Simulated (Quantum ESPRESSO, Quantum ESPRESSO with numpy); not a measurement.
# LiF: deformation potentials from strained cells, part 3 of 3

Aim: how do the band edges of LiF move and split under small strains? The cell was relaxed beforehand at this level; its volume lies 5.3 % under that of the starting entry.

Quantum ESPRESSO 7.5; DFT LDA, scalar-relativistic, plane waves, PseudoDojo stringent norm-conserving pseudopotentials.

So far. Step 2 (Ground state): At this level the gap is 7.87 eV on the k-mesh of the self-consistent run, which can miss the band edges. Step 3 (Curvature at the band edges): The refined gap is 7.873 eV, within a few meV of the value on the ground-state mesh.

**15. Strained cell: along z, -1 %**

bands.in

```
&CONTROL
  verbosity = 'high'
  calculation   = 'bands'
  prefix        = 'x'
  outdir        = './tmp'
  pseudo_dir    = './pseudo'
/
&SYSTEM
  nbnd = 17
  ibrav       = 0
  nat         = 4
  ntyp        = 2
  ecutwfc     = 96.0
  occupations = 'fixed'
/
&ELECTRONS
  diago_full_acc = .true.
  diago_thr_init = 1.0d-9
  conv_thr         = 1.0d-10
  mixing_beta      = 0.7
  electron_maxstep = 100
/
ATOMIC_SPECIES
 Li      6.9400  Li.upf
 F      18.9984  F.upf
CELL_PARAMETERS angstrom
     3.028926639    0.000000000    0.000000000
    -1.514463319    2.623127416    0.000000000
     0.000000000    0.000000000    4.602466921
ATOMIC_POSITIONS crystal
 Li     0.333333333   0.666666667   0.385807484
 Li     0.666666667   0.333333333   0.885807484
 F      0.333333333   0.666666667   0.989190516
 F      0.666666667   0.333333333   0.489190516
K_POINTS crystal
 2
   0.000000000  0.000000000  0.000000000 1
   0.000000000  0.000000000  0.000000000 1
```

Launch:

```bash
> OMP_NUM_THREADS=1 mpirun -n 4 pw.x -nk 4 -in bands.in > bands.out
```

What it wrote:

```text
[banner, memory and clock lines left out]
Program PWSCF v.7.5

     Atomic positions and unit cell read from directory:
     ./tmp/x.save/

     Message from routine setup:
     using ibrav=0 with symmetry is DISCOURAGED, use correct ibrav instead

     Message from routine divide_et_impera:
     suboptimal parallelization: some nodes have no k-points

     G-vector sticks info

     bravais-lattice index     =            0
     lattice parameter (alat)  =       5.7238  a.u.
     unit-cell volume          =     246.7717 (a.u.)^3
     number of atoms/cell      =            4
[...]
Davidson diagonalization with overlap

     Computing kpt #:     1  of     1 on this pool

     ethr =  1.00E-09,  avg # of iterations = 19.0

     End of band structure calculation

          k = 0.0000 0.0000 0.0000 (  3873 PWs)   bands (ev):

   -39.8288 -39.7556 -19.8673 -19.5432  -3.2950  -1.3853  -1.3853  -0.9735
    -0.9735  -0.6902   7.2121  11.7063  15.1936  17.7307  17.7307  18.9768
    18.9768

          k = 0.0000 0.0000 0.0000 (  3873 PWs)   bands (ev):

   -39.8288 -39.7556 -19.8673 -19.5432  -3.2950  -1.3853  -1.3853  -0.9735
    -0.9735  -0.6902   7.2121  11.7063  15.1936  17.7307  17.7307  18.9768
    18.9768

     XML data file, pseudopotentials, collected wavefunctions
```

Wall time 1.1 s (4 MPI ranks of Arm Neoverse V1, shared host); peak memory 0.31 GiB; 4.2 s of CPU time.

From the highest filled level of the list; bands 1 to 10 are filled. Levels at the listed points:

```
k1  k2  k3  band 8 (eV)  band 9 (eV)  band 10 (eV)  band 11 (eV)  band 12 (eV)  band 13 (eV)
 0   0   0      -0.2833      -0.2833             0         7.902          12.4         15.88
 0   0   0      -0.2833      -0.2833             0         7.902          12.4         15.88
```

**16. Deformation potentials**

Levels of different cells share no zero. Differences between bands need none; single edges are taken against the potential at the nuclei and a deep semicore band.

This step: DFT LDA, scalar-relativistic, plane waves, PseudoDojo stringent norm-conserving pseudopotentials (Quantum ESPRESSO with numpy post-processing).

This step gave:

```
modulus for uniform scaling (Voigt)     : 65.7 GPa
conduction volume potential             : -3.328 eV, from the deepest semicore band
valence volume potential                : 2.274 eV, from the deepest semicore band
longitudinal constants                  : 95.4, 95.4, 66.4 GPa, along x, y and z of the run's Cartesian frame, ions relaxed
effective acoustic potentials           : 3.46, 2.69 eV, electrons and holes, as the scattering model takes them: the volume part, with a shear part where a uniaxial potential or b and d were obtained; below cubic symmetry the r.m.s. over the strain directions that were run, each counted once
bulk modulus                            : 62.6 GPa
volume deformation potential of the gap : -5.602 eV, dE_gap/dlnV
pressure coefficient of the gap         : 71.1 meV/GPa
```

Central differences at +-0.01; hydro per unit volume strain; mean over a degenerate set; potential at the nuclei: smooth potential under a Gaussian of 0.2 Å, mean over atoms; neither reference gives absolute potentials. Deformation, by row:

```
strain        band  point  kx (Å⁻¹)  ky (Å⁻¹)  kz (Å⁻¹)  dE/d(strain), from the electrostatic potential at the nuclei (eV)  the same from the deepest semicore band (eV)  lowest branch less the mean (eV)  highest branch less the mean (eV)
 hydro  conduction      Γ         0         0         0                                                             -4.458                                        -3.328                                 -                                  -
 hydro     valence      Γ         0         0         0                                                              1.143                                         2.274                                 -                                  -
    xx  conduction      Γ         0         0         0                                                             -4.375                                        -3.119                                 -                                  -
    xx     valence      Γ         0         0         0                                                              2.457                                         3.713                                 -                                  -
    zz  conduction      Γ         0         0         0                                                             -4.653                                        -3.779                                 -                                  -
    zz     valence      Γ         0         0         0                                                             -1.723                                        -0.849                                 -                                  -
```

One per cent more volume, by uniform scaling, moves the gap of 7.87 eV by -56 meV.

**17. What came out**

```yaml
modulus_for_uniform_scaling_voigt: 65.7 GPa
conduction_volume_potential: -3.328 eV, from the deepest semicore band
valence_volume_potential: 2.274 eV, from the deepest semicore band
longitudinal_constants: 95.4, 95.4, 66.4 GPa, along x, y and z of the run's Cartesian frame, ions relaxed
effective_acoustic_potentials: 3.46, 2.69 eV, electrons and holes, as the scattering model takes them: the volume part, with a shear part where a uniaxial potential or b and d were obtained; below cubic symmetry the r.m.s. over the strain directions that were run, each counted once
bulk_modulus: 62.6 GPa
volume_deformation_potential_of_the_gap: -5.602 eV, dE_gap/dlnV
pressure_coefficient_of_the_gap: 71.1 meV/GPa
```

**Reading.** The gap changes by -5.60 eV per unit of uniform volume strain, and by 71 meV per GPa of hydrostatic pressure. Uniform shrinking of the cell opens the gap. Pressure strains the axes unevenly, so the pressure coefficient follows from the strain along each axis and is not the volume potential over the bulk modulus. Differences between bands need no reference. Shifts of a single edge depend on the reference, and neither one used here is absolute. Below cubic symmetry pressure strains the axes unequally, so the pressure coefficient is built from the potentials along the axes and differs from −a/B.

[Launcher and loader lines and one remark on files are left out of these logs.]

[Logs are printed without paths, hosts, clocks, repeated set-up lines and the standing remarks that a program may print on its own settings, such as how far it seeks lower states.]

[Hosts, paths, dates, database ids (printed as entryN), source tags and the programs' standing remarks are cut or masked in the printed files.]
